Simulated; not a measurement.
# ZnSe (Stilleite, F-43m): top mode with the field, highest of q along x, y and z against volume, fitted and tested on a withheld row

System: ZnSe (Stilleite, F-43m), 1 Zn and 1 Se in the cell. From the study “Phonons of ZnSe (Stilleite, F-43m) against volume”.

Method: DFT PBE, scalar-relativistic, plane waves, PAW; PAW set soft_1. Settings shared by all rows: cutoff 420 eV. With the field response the log warns that the k mesh is coarse for the force constants too, so the frequencies are to be taken as unconverged. These are harmonic frequencies at zero temperature: anharmonic shifts, linewidths and thermal expansion are left out. Only the zone centre was solved, so an instability at another wavevector cannot show here.

Each row is one cell with its response, relaxed at fixed volume as far as symmetry leaves anything free; energies are extrapolated to zero smearing, and E0 is that at rest; shape and atoms are relaxed in each cell where symmetry leaves them free.

Results; the value marked ? is withheld:

```csv
volume (Å³/atom),"top mode with the field, highest of q along x, y and z (cm⁻¹)"
21.194,266.74
21.665,259.92
22.136,253.38
22.607,247.13
23.078,241.12
23.313,238.21
23.549,235.34
24.02,229.78
24.491,?
24.962,219.19
```

**Question.** Fit the rows given and predict the top mode with the field, highest of q along x, y and z at volume = 24.491 Å³/atom.

**Law.** A mode with a constant Grüneisen parameter γ obeys ln ω = const − γ ln V, a straight line in u = ln(V/23.313). In symbols, ln ω = c0 + c1 u, with top mode with the field, highest of q along x, y and z in cm⁻¹.

**Fit.** Least squares on 9 rows: the means are -0.0170003 for u and 5.49311 for ln ω; the sums about the means are Sxx = 0.0212516 and Sxy = -0.0254661. So c1 = Sxy/Sxx = -1.1983 and c0 = 5.49311 − c1 × (-0.0170003) = 5.4727.

```csv
volume (Å³/atom),u,ln ω,computed,fit,computed − fit
21.194,-0.095293,5.5863,266.74,266.904,-0.164
21.665,-0.073313,5.5604,259.92,259.966,-0.046
22.136,-0.051806,5.5349,253.38,253.352,0.028
22.607,-0.030752,5.5099,247.13,247.040,0.090
23.078,-0.010131,5.4853,241.12,241.010,0.110
23.313,0,5.4732,238.21,238.102,0.108
23.549,0.010072,5.4610,235.34,235.246,0.094
24.02,0.029876,5.4371,229.78,229.729,0.051
24.962,0.068344,5.3899,219.19,219.380,-0.190
```

The slope gives γ = −c1 = 1.2: the frequency falls as the cell expands.

**Prediction.** At volume = 24.491 Å³/atom, u = 0.049295, the fit gives ln ω = 5.4136, so the law predicts 224.445 cm⁻¹. The computed value is 224.40 cm⁻¹, 0.045 below the prediction (under 0.1 % of it). The row lies between fitted rows, so this is an interpolation.

Measured cost of this study's runs, whether or not they are used above (PBE, ZnSe, 2 atoms, cutoff 420 eV), all on 4 threads of AMD EPYC 7B13 (Zen 3), shared host:

| run | k-mesh | runs | wall time |
| --- | --- | --- | --- |
| cell relaxation | 8×8×8 | 1 | 2.7 s |
| cell relaxation | 12×12×12 | 1 | 2.8 s |
| DFPT phonons and Raman tensors | 12×12×12 | 1 | 3.8 min |
| SCF | 12×12×12 | 9 | 1.3 to 1.5 s each |
| DFPT phonons | 12×12×12 | 9 | 40 to 45 s each |

[Logs are printed without paths, hosts, clocks, repeated set-up lines and the standing remarks that a program may print on its own settings, such as how far it seeks lower states.]

[Hosts, paths, dates, database ids (printed as entryN), source tags and the programs' standing remarks are cut or masked in the printed files.]
